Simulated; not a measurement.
# Bands by layer and vacuum level of the (110) face of TiO2 (24-atom slab), part 2 of 5

Aim: the bands that angle-resolved photoemission would see on the (110) face of TiO2 (24-atom slab), and the vacuum level.

From the literature, measured:
- Work function, sputtered TiO2(110) surface, earlier experiment: 5.3 eV (sputtered (reduced) TiO2(110) surface; Literature value for a sputtered, reduced (defective, carrier-doped) surface, not the ideal stoichiometric one). Quoted in “Electrostatic potential measurement at the Pt/TiO2 interface using electron holography”, 2021, arxiv:2104.14774.
- Band energy, valence band maximum relative to vacuum, (110) face: -7.2 eV (ultraviolet photoelectron spectroscopy; single-crystal substrate, roughness 0.3 nm; UPS onset on a substrate crystal; surface termination and cleanliness not specified in passage). “Effect of Single-Crystal TiO2/Perovskite Band Alignment on the Kinetics of Electron Extraction”, 2024, pmc:10895670.

DFT, PBE, plane-wave PAW, scalar-relativistic; PAW set soft_1.

So far. Step 2 (The crystal that the slab is cut from): The run ends at a pressure of 5.39 GPa, with forces up to 0.10 eV/Å.

### Step 3. Relaxation

System of this step: TiO2. The cell holds 24 atoms: 16 O and 8 Ti. Its edges and angles: a = 2.957 Å, b = 6.494 Å, c = 28.275 Å, α = 90.0°, β = 90.0°, γ = 90.0°. It derives from TiO2. How the cell was made: stoichiometric; both faces alike. Regions: L1, 1 atom (1 O); L2, 4 atoms (2 Ti and 2 O); L3, 1 atom (1 O); mid, 10 atoms (4 Ti and 6 O); rest, 8 atoms (6 O and 2 Ti). Vacuum lies along c.

Levels and vacuum steps follow bond lengths, so the atoms are relaxed first. 10 atoms are held to stand for the bulk.

input.yaml

```yaml
crystal:
  lattice:
    - [2.9574, 0.0, 0.0]
    - [0.0, 6.4943515211, 0.0]
    - [0.0, 0.0, 28.2748439231]
  atoms:
    - { symbol: O, position: [1.0, 0.5, 0.717062983] }
    - { symbol: Ti, position: [0.5, 0.5, 0.672264917], spin: -0.6 }
    - { symbol: Ti, position: [1.0, 0.0, 0.672264917], spin: 0.6 }
    - { symbol: O, position: [0.5, 0.80496, 0.672264917] }
    - { symbol: O, position: [0.5, 0.19504, 0.672264917] }
    - { symbol: O, position: [1.0, 0.5, 0.627466851] }
    - { symbol: O, position: [1.0, 0.0, 0.602219705] }
    - { symbol: Ti, position: [0.5, 0.0, 0.557421639], spin: -0.6 }
    - { symbol: Ti, position: [1.0, 0.5, 0.557421639], spin: 0.6 }
    - { symbol: O, position: [0.5, 0.30496, 0.557421639] }
    - { symbol: O, position: [0.5, 0.69504, 0.557421639] }
    - { symbol: O, position: [1.0, 0.0, 0.512623573] }
    - { symbol: O, position: [1.0, 0.5, 0.487376427] }
    - { symbol: Ti, position: [0.5, 0.5, 0.442578361], spin: -0.6 }
    - { symbol: Ti, position: [1.0, 0.0, 0.442578361], spin: 0.6 }
    - { symbol: O, position: [0.5, 0.80496, 0.442578361] }
    - { symbol: O, position: [0.5, 0.19504, 0.442578361] }
    - { symbol: O, position: [1.0, 0.5, 0.397780295] }
    - { symbol: O, position: [1.0, 0.0, 0.372533149] }
    - { symbol: Ti, position: [0.5, 0.0, 0.327735083], spin: -0.6 }
    - { symbol: Ti, position: [1.0, 0.5, 0.327735083], spin: 0.6 }
    - { symbol: O, position: [0.5, 0.30496, 0.327735083] }
    - { symbol: O, position: [0.5, 0.69504, 0.327735083] }
    - { symbol: O, position: [1.0, 0.0, 0.282937017] }
magnetization:
  spin_polarized: true
kpoints:
  mp_grid: { grid: [8, 4, 1] }
scf:
  occupations: { method: fermi_dirac, width: 0.02 }
  n_extra_bands: 18
hamiltonian:
  xc: pbe
  pseudopotentials: { kind: paw, paw: { folder: soft_1 } }
output:
  forces: true
  write_potential: true
  volumetric_format: []
relax:
  f_tol: 0.03
  max_steps: 45
  constraints: [{ sites: [7, 8, 9, 10, 11, 12, 13, 14, 15, 16] }]
```

The run is started by

```console
$ dft run input.yaml --threads 4 --pin off --max-ram 14336MiB --backend cpu --events-out ev --progress --plain --runs-dir out
```

Numbers of over 12 decimals in the logs are rounded to 6 here.

Output:

```text
[...]
Crystal: 24 atoms, lattice volume = 543.058 Å³
Basis set: ecut = 420 eV, 10531 PW (Γ), exchange–correlation on 40×90×384 points (8 copies of the dense FFT grid, shifted against one another)
Bands: 114, of which v1, the nominal top of the filled ones, is band 96 counted from 1 (95 counted from 0)
Symmetry: 8 space group operations
[...]
k-points: 15 of 32
[...]
Starting moments: Σ|m| = 4.8 μB on 8 of 24 sites
Starting magnetic order: compensated ferrimagnet; no operation exchanges its spin sublattices
[...]
SCF iter   1: F=—  HF=-29146.501544 eV  |F-HF|=—  |Δ(HF+E_count)|=         —  Δρ=8.41e-2 (↑8.41e-2 ↓8.33e-2)  dr2=1.56e2  dr2_m=1.14e0  M=0.000 μB ∫|m|=0.861 μB  β_m=0.30  ethr=3.10e-3  ⟨swp⟩=5.5  Hψ=12534  notcnv=0  defer=2
[...]
spin=Collinear: Resta preconditioning applied to the charge; magnetization (m = ρ↑ − ρ↓) channel mixes plain (no charge-response kernel on spin).
SCF iter   2: F=—  HF=-29107.178506 eV  |F-HF|=—  |Δ(HF+E_count)|=    3.93e1  Δρ=2.33e-2 (↑2.33e-2 ↓2.24e-2)  dr2=1.02e1  dr2_m=5.10e-1  M=0.000 μB ∫|m|=0.910 μB  β_m=0.34  ethr=3.10e-3  ⟨swp⟩=4.1  Hψ=8786  notcnv=0  defer=343
[...]
SCF iter  14: F=-29105.959675 eV  HF=-29105.959675 eV  |F-HF|=2.10e-7  |Δ(HF+E_count)|=   8.33e-9  Δρ=4.45e-6 (↑3.20e-6 ↓4.45e-6)  dr2=2.67e-7  dr2_m=1.40e-8  M=0.000 μB ∫|m|=0.000 μB  ethr=3.23e-10  ⟨swp⟩=9.6  Hψ=22442  notcnv=0
WARN: the starting moments were not kept: the SCF closed with an absolute magnetisation of 2.2e-4 μB, where they sum to 4.8 μB in size (8 sites). That is at most 0.1 of that sum. Measured as dr2_m measures the in/out step, that magnetisation stands 4.7e-9 eV from none, at or under the dr2_threshold of 2.3e-5 eV: it is no larger than a step whose dr2_m would equal this threshold. The system may hold no moment; this SC [...]
SCF 1 converged in 14 iterations: F = -29105.959675 eV  dr2 = 2.67e-7
[...]
relax step   1: F+E_penalty+E_count = -29105.95967467 eV  Δ(F+E_penalty+E_count) = +0.000e0 eV  max|allowed force component| = 3.624e0 eV/Å  Δτ_max = 0.0000 Å  (14 SCF iters, dr2 threshold 2.25e-5 eV, accepted)
[...]
Starting moments: Σ|m| = 4.8 μB on 8 of 24 sites; this step starts from the density that it was given
[...]
iter 1 solved again at ethr=3.02e-4 eV; its pass at ethr=3.10e-3 eV (dr2=5.80e-1 eV) is discarded
[...]
SCF iter   8: F=-29107.097701 eV  HF=-29107.097710 eV  |F-HF|=8.72e-6  |Δ(HF+E_count)|=   4.65e-6  Δρ=2.18e-5 (↑2.18e-5 ↓2.14e-5)  dr2=1.42e-5  dr2_m=6.03e-8  M=0.000 μB ∫|m|=0.000 μB  ethr=3.61e-8  ⟨swp⟩=9.0  Hψ=26905  notcnv=0
the starting moments were not kept: the SCF closed with an absolute magnetisation of 1.1e-4 μB, where they sum to 4.8 μB in size (8 sites). That is at most 0.1 of that sum. Measured as dr2_m measures the in/out step, that magnetisation stands 1.3e-9 eV from none, at or under the dr2_threshold of 1.0e-4 eV: it is no larger than a step whose dr2_m would equal this threshold.
SCF 2 converged in 8 iterations: F = -29107.097701 eV  dr2 = 1.42e-5
relax step   2: F+E_penalty+E_count = -29107.09770136 eV  Δ(F+E_penalty+E_count) = -1.138e0 eV  max|allowed force component| = 2.410e0 eV/Å  Δτ_max = 0.1181 Å  (8 SCF iters, dr2 threshold 1.00e-4 eV, accepted)
[...]
SCF iter   8: F=-29107.626243 eV  HF=-29107.626247 eV  |F-HF|=4.82e-6  |Δ(HF+E_count)|=   6.20e-6  Δρ=2.38e-5 (↑2.38e-5 ↓2.38e-5)  dr2=1.18e-5  dr2_m=6.49e-8  M=0.000 μB ∫|m|=0.000 μB  ethr=2.42e-8  ⟨swp⟩=9.0  Hψ=26992  notcnv=0
[...]
SCF 3 converged in 8 iterations: F = -29107.626243 eV  dr2 = 1.18e-5
[...]
relax step   3: F+E_penalty+E_count = -29107.62624262 eV  Δ(F+E_penalty+E_count) = -5.285e-1 eV  max|allowed force component| = 7.974e-1 eV/Å  Δτ_max = 0.1216 Å  (8 SCF iters, dr2 threshold 1.00e-4 eV, accepted)
[...]
relax step   4: F+E_penalty+E_count = -29107.66036340 eV  Δ(F+E_penalty+E_count) = -3.412e-2 eV  max|allowed force component| = 3.335e-1 eV/Å  Δτ_max = 0.0570 Å  (7 SCF iters, dr2 threshold 6.96e-5 eV, accepted)
[...]
relax step   5: F+E_penalty+E_count = -29107.63545768 eV  Δ(F+E_penalty+E_count) = +2.491e-2 eV  max|allowed force component| = 7.616e-1 eV/Å  Δτ_max = 0.0492 Å  (8 SCF iters, dr2 threshold 1.22e-5 eV, rejected (line search))
SCF iter   1: F=—  HF=-29107.676317 eV  |F-HF|=—  |Δ(HF+E_count)|=         —  Δρ=1.47e-3 (↑1.10e-3 ↓1.47e-3)  dr2=6.57e-2  dr2_m=2.06e-3  M=0.000 μB ∫|m|=0.010 μB  β_m=0.65  ethr=2.41e-4  ⟨swp⟩=3.0  Hψ=6470  notcnv=0  defer=306
[...]
SCF iter  11: F=-29107.672793 eV  HF=-29107.672793 eV  |F-HF|=2.09e-8  |Δ(HF+E_count)|=   2.58e-9  Δρ=8.43e-7 (↑8.43e-7 ↓8.35e-7)  dr2=2.51e-8  dr2_m=6.11e-11  M=0.000 μB ∫|m|=0.000 μB  ethr=3.65e-11  ⟨swp⟩=7.0  Hψ=21824  notcnv=0
[...]
SCF 6 converged in 11 iterations: F = -29107.672793 eV  dr2 = 2.51e-8
relax step   6: F+E_penalty+E_count = -29107.67279329 eV  Δ(F+E_penalty+E_count) = -1.243e-2 eV  max|allowed force component| = 2.804e-2 eV/Å  Δτ_max = 0.0209 Å  (11 SCF iters, accepted)
NSCF: frozen V_eff on 15 k-points
the band table was solved once a step of the walk had ended and its energy, with any forces and stress, was formed, with the checks that follow a solve (18108 applications of the Hamiltonian). They found nothing against the state; the energy, forces and stress were not computed again (output.eigenvalues in the input reference)
WARN: The output density's exchange-correlation potential varies sharply where the density is thin. Do not read a vacuum level from v_tot or v_xc, or from such a field of the output density. On a cell that repeats whose density bears no net charge and no dipole along the vacuum's axis use v_es (v_loc + v_h of the components); under efield.dipole_correction with no amplitude use v_es + v_field, which holds any externa [...]
SCF converged after 11 iterations
Magnetization: 0.0000 μB (96.0000 up, 96.0000 down)
Absolute magnetization: 0.0000 μB (∫|ρ↑−ρ↓|, with the PAW one-centre terms)
[...]
Per-site moments (μB) at R_I (Å): [(4.9170398789766106e-8, 0.755559), (-8.275106872701024e-8, 0.755559), (2.350871177216953e-10, 0.758344), (1.3290261232884032e-8, 0.798415), (1.3290261134850301e-8, 0.798415), (1.5402823648432954e-7, 0.796559), (-2.2712618344473652e-8, 0.758344), (-3.963871645580459e-9, 0.803155), (-2.322596545771193e-8, 0.796559), (1.0762793597707162e-8, 0.803155), (1.0762793596704778e-8, 0.803155), [...]
Free energy (F): -29107.672793 eV
[...]
Internal energy: -29107.672793 eV  (E = F + TS)
E sigma→0 (E₀):  -29107.672793 eV
Fermi energy:    1.061051 eV
[...]
--- Forces (eV/Å), atoms counted from 1 ---
  atom   1  O     -0.00000000    -0.00000000     0.01603605
  atom   2  Ti     0.00000000     0.00000000    -0.00611094
  atom   3  Ti     0.00000000    -0.00000000    -0.02562130
  atom   4  O      0.00000000     0.00056060    -0.00589028
  atom   5  O     -0.00000000    -0.00056060    -0.00589028
  atom   6  O      0.00000000     0.00000000    -0.00272426
  atom   7  O     -0.00000000     0.00000000     0.02803793
  atom   8  Ti     0.00000000    -0.00000000    -1.12276236
  atom   9  Ti    -0.00000000     0.00000000     2.10944341
  atom  10  O      0.00000000    -0.92622714    -0.22074691
  atom  11  O      0.00000000     0.92622714    -0.22074691
  atom  12  O     -0.00000000     0.00000000     1.31974528
  atom  13  O      0.00000000    -0.00000000    -1.31974528
  atom  14  Ti    -0.00000000     0.00000000     1.12276236
  atom  15  Ti     0.00000000    -0.00000000    -2.10944341
  atom  16  O     -0.00000000    -0.92622714     0.22074691
  atom  17  O     -0.00000000     0.92622714     0.22074691
  atom  18  O      0.00000000    -0.00000000    -0.02803793
  atom  19  O     -0.00000000    -0.00000000     0.00272426
  atom  20  Ti    -0.00000000    -0.00000000     0.00611094
  atom  21  Ti    -0.00000000     0.00000000     0.02562130
  atom  22  O      0.00000000     0.00056060     0.00589028
  atom  23  O     -0.00000000    -0.00056060     0.00589028
  atom  24  O      0.00000000     0.00000000    -0.01603605
  max |Σ_I F_I| component: 1.11e-16 eV/Å
--- Band table (eV; the first three rows and the last of 30) ---
  k-point 0 ↑: bands = [... 92 lower, -0.0723, 0.1340, 0.1510, 0.2185, 1.9138, 1.9361, 2.2720, 2.3474, ... 14 higher]
  k-point 1 ↑: bands = [... 92 lower, -0.1414, -0.1390, -0.1361, 0.0901, 1.9588, 1.9670, 2.6048, 2.6531, ... 14 higher]
  k-point 2 ↑: bands = [... 92 lower, -0.1633, -0.1633, -0.1532, -0.1532, 1.9746, 1.9746, 2.8680, 2.8680, ... 14 higher]
  k-point 14 ↓: bands = [... 92 lower, -0.5451, -0.5451, -0.4159, -0.4159, 2.0670, 2.0670, 2.2900, 2.2900, ... 14 higher]
--- Relaxed structure (6 steps of the walk, 5 accepted, 0 SCFs on fresh bases) ---
  F+E_penalty+E_count = -29107.67279329 eV   max|allowed force component| = 2.804e-2 eV/Å
  atoms:
    - { symbol: O, position: [1.000000, 0.5, 0.716467] }
    - { symbol: Ti, position: [0.500000, 0.5, 0.678237] }
    - { symbol: Ti, position: [1.000000, 0, 0.669365] }
    - { symbol: O, position: [0.500000, 0.813777, 0.680389] }
    - { symbol: O, position: [0.500000, 0.186223, 0.680389] }
    - { symbol: O, position: [1.000000, 0.5, 0.625717] }
    - { symbol: O, position: [1.000000, 0, 0.604345] }
    - { symbol: Ti, position: [0.500000, 0.0, 0.557421639] }
    - { symbol: Ti, position: [1.000000, 0.5, 0.557421639] }
    - { symbol: O, position: [0.500000, 0.30496, 0.557421639] }
    - { symbol: O, position: [0.500000, 0.69504, 0.557421639] }
    - { symbol: O, position: [1.000000, 0.0, 0.512623573] }
    - { symbol: O, position: [1.000000, 0.5, 0.487376427] }
    - { symbol: Ti, position: [0.500000, 0.5, 0.442578361] }
    - { symbol: Ti, position: [1.000000, 0.0, 0.442578361] }
    - { symbol: O, position: [0.500000, 0.80496, 0.442578361] }
    - { symbol: O, position: [0.500000, 0.19504, 0.442578361] }
    - { symbol: O, position: [1.000000, 0.5, 0.395655] }
    - { symbol: O, position: [1.000000, 0, 0.374283] }
    - { symbol: Ti, position: [0.500000, 0, 0.321763] }
    - { symbol: Ti, position: [1.000000, 0.5, 0.330635] }
    - { symbol: O, position: [0.500000, 0.313777, 0.319611] }
    - { symbol: O, position: [0.500000, 0.686223, 0.319611] }
    - { symbol: O, position: [1.000000, 0, 0.283533] }
```

The job ended after 8.5 min (4 threads of Intel Xeon at 2.50GHz (Skylake/Cascade Lake), shared host; peak memory 2.4 GiB).

Step by step:

```
step  energy less that of the first step (eV)  largest force component (eV/Å)
   1                                   0.0000                          3.6237
   2                                  -1.1380                          2.4097
   3                                  -1.6666                          0.7974
   4                                  -1.7007                          0.3335
   5                                  -1.6758                          0.7616
   6                                  -1.7131                          0.0280
```

Relaxation step 5 was tried and not accepted.

Forces are held to the 8 operations that the run works with; a distortion that breaks them can't arise in this run.

The atoms that moved most (Å):

```
atom     dx      dy      dz  length
  O4  0.000   0.057   0.230   0.237
  O5  0.000  -0.057   0.230   0.237
 O22  0.000   0.057  -0.230   0.237
 O23  0.000  -0.057  -0.230   0.237
 Ti2  0.000   0.000   0.169   0.169
Ti20  0.000   0.000  -0.169   0.169
Ti21  0.000   0.000   0.082   0.082
 Ti3  0.000   0.000  -0.082   0.082
```

Final coordinates:

```cif
data_structure
_symmetry_space_group_name_H-M 'P 1'
_symmetry_Int_Tables_number 1
_cell_length_a 2.9574
_cell_length_b 6.4944
_cell_length_c 28.2748
_cell_angle_alpha 90.000
_cell_angle_beta 90.000
_cell_angle_gamma 90.000
_cell_volume 543.06
loop_
_atom_site_label
_atom_site_type_symbol
_atom_site_fract_x
_atom_site_fract_y
_atom_site_fract_z
_atom_site_occupancy
O1 O 0.00000 0.50000 0.71647 1
Ti2 Ti 0.50000 0.50000 0.67824 1
Ti3 Ti 0.00000 0.00000 0.66936 1
O4 O 0.50000 0.81378 0.68039 1
O5 O 0.50000 0.18622 0.68039 1
O6 O 0.00000 0.50000 0.62572 1
O7 O 0.00000 0.00000 0.60435 1
Ti8 Ti 0.50000 0.00000 0.55742 1
Ti9 Ti 0.00000 0.50000 0.55742 1
O10 O 0.50000 0.30496 0.55742 1
O11 O 0.50000 0.69504 0.55742 1
O12 O 0.00000 0.00000 0.51262 1
O13 O 0.00000 0.50000 0.48738 1
Ti14 Ti 0.50000 0.50000 0.44258 1
Ti15 Ti 0.00000 0.00000 0.44258 1
O16 O 0.50000 0.80496 0.44258 1
O17 O 0.50000 0.19504 0.44258 1
O18 O 0.00000 0.50000 0.39565 1
O19 O 0.00000 0.00000 0.37428 1
Ti20 Ti 0.50000 0.00000 0.32176 1
Ti21 Ti 0.00000 0.50000 0.33064 1
O22 O 0.50000 0.31378 0.31961 1
O23 O 0.50000 0.68622 0.31961 1
O24 O 0.00000 0.00000 0.28353 1
```

This step gave:

```
free energy                                                         : -29107.6728 eV
Fermi energy                                                        : 1.061 eV
symmetry operations                                                 : 8
gap on the k-mesh                                                   : 1.695 eV
ionisation potential, upper face                                    : 7.347 eV
upper vacuum level less the lowest empty level (Kohn–Sham affinity) : 5.652 eV
ionisation potential, lower face                                    : 7.347 eV
```

The relaxation ends 71 meV an atom lower, with a largest force component of 0.028 eV/Å on the free atoms. The starting moments have collapsed: the run ends non-magnetic.

[end of part 2 of 5]

[Logs are printed without paths, hosts, clocks, repeated set-up lines and the standing remarks that a program may print on its own settings, such as how far it seeks lower states.]

[Hosts, paths, dates, database ids (printed as entryN), source tags and the programs' standing remarks are cut or masked in the printed files.]

[Maps of the electrostatic potential energy from the program leave out the sawtooth potential of an applied field or a dipole correction, so their vacuum need not be flat; work functions include it.]
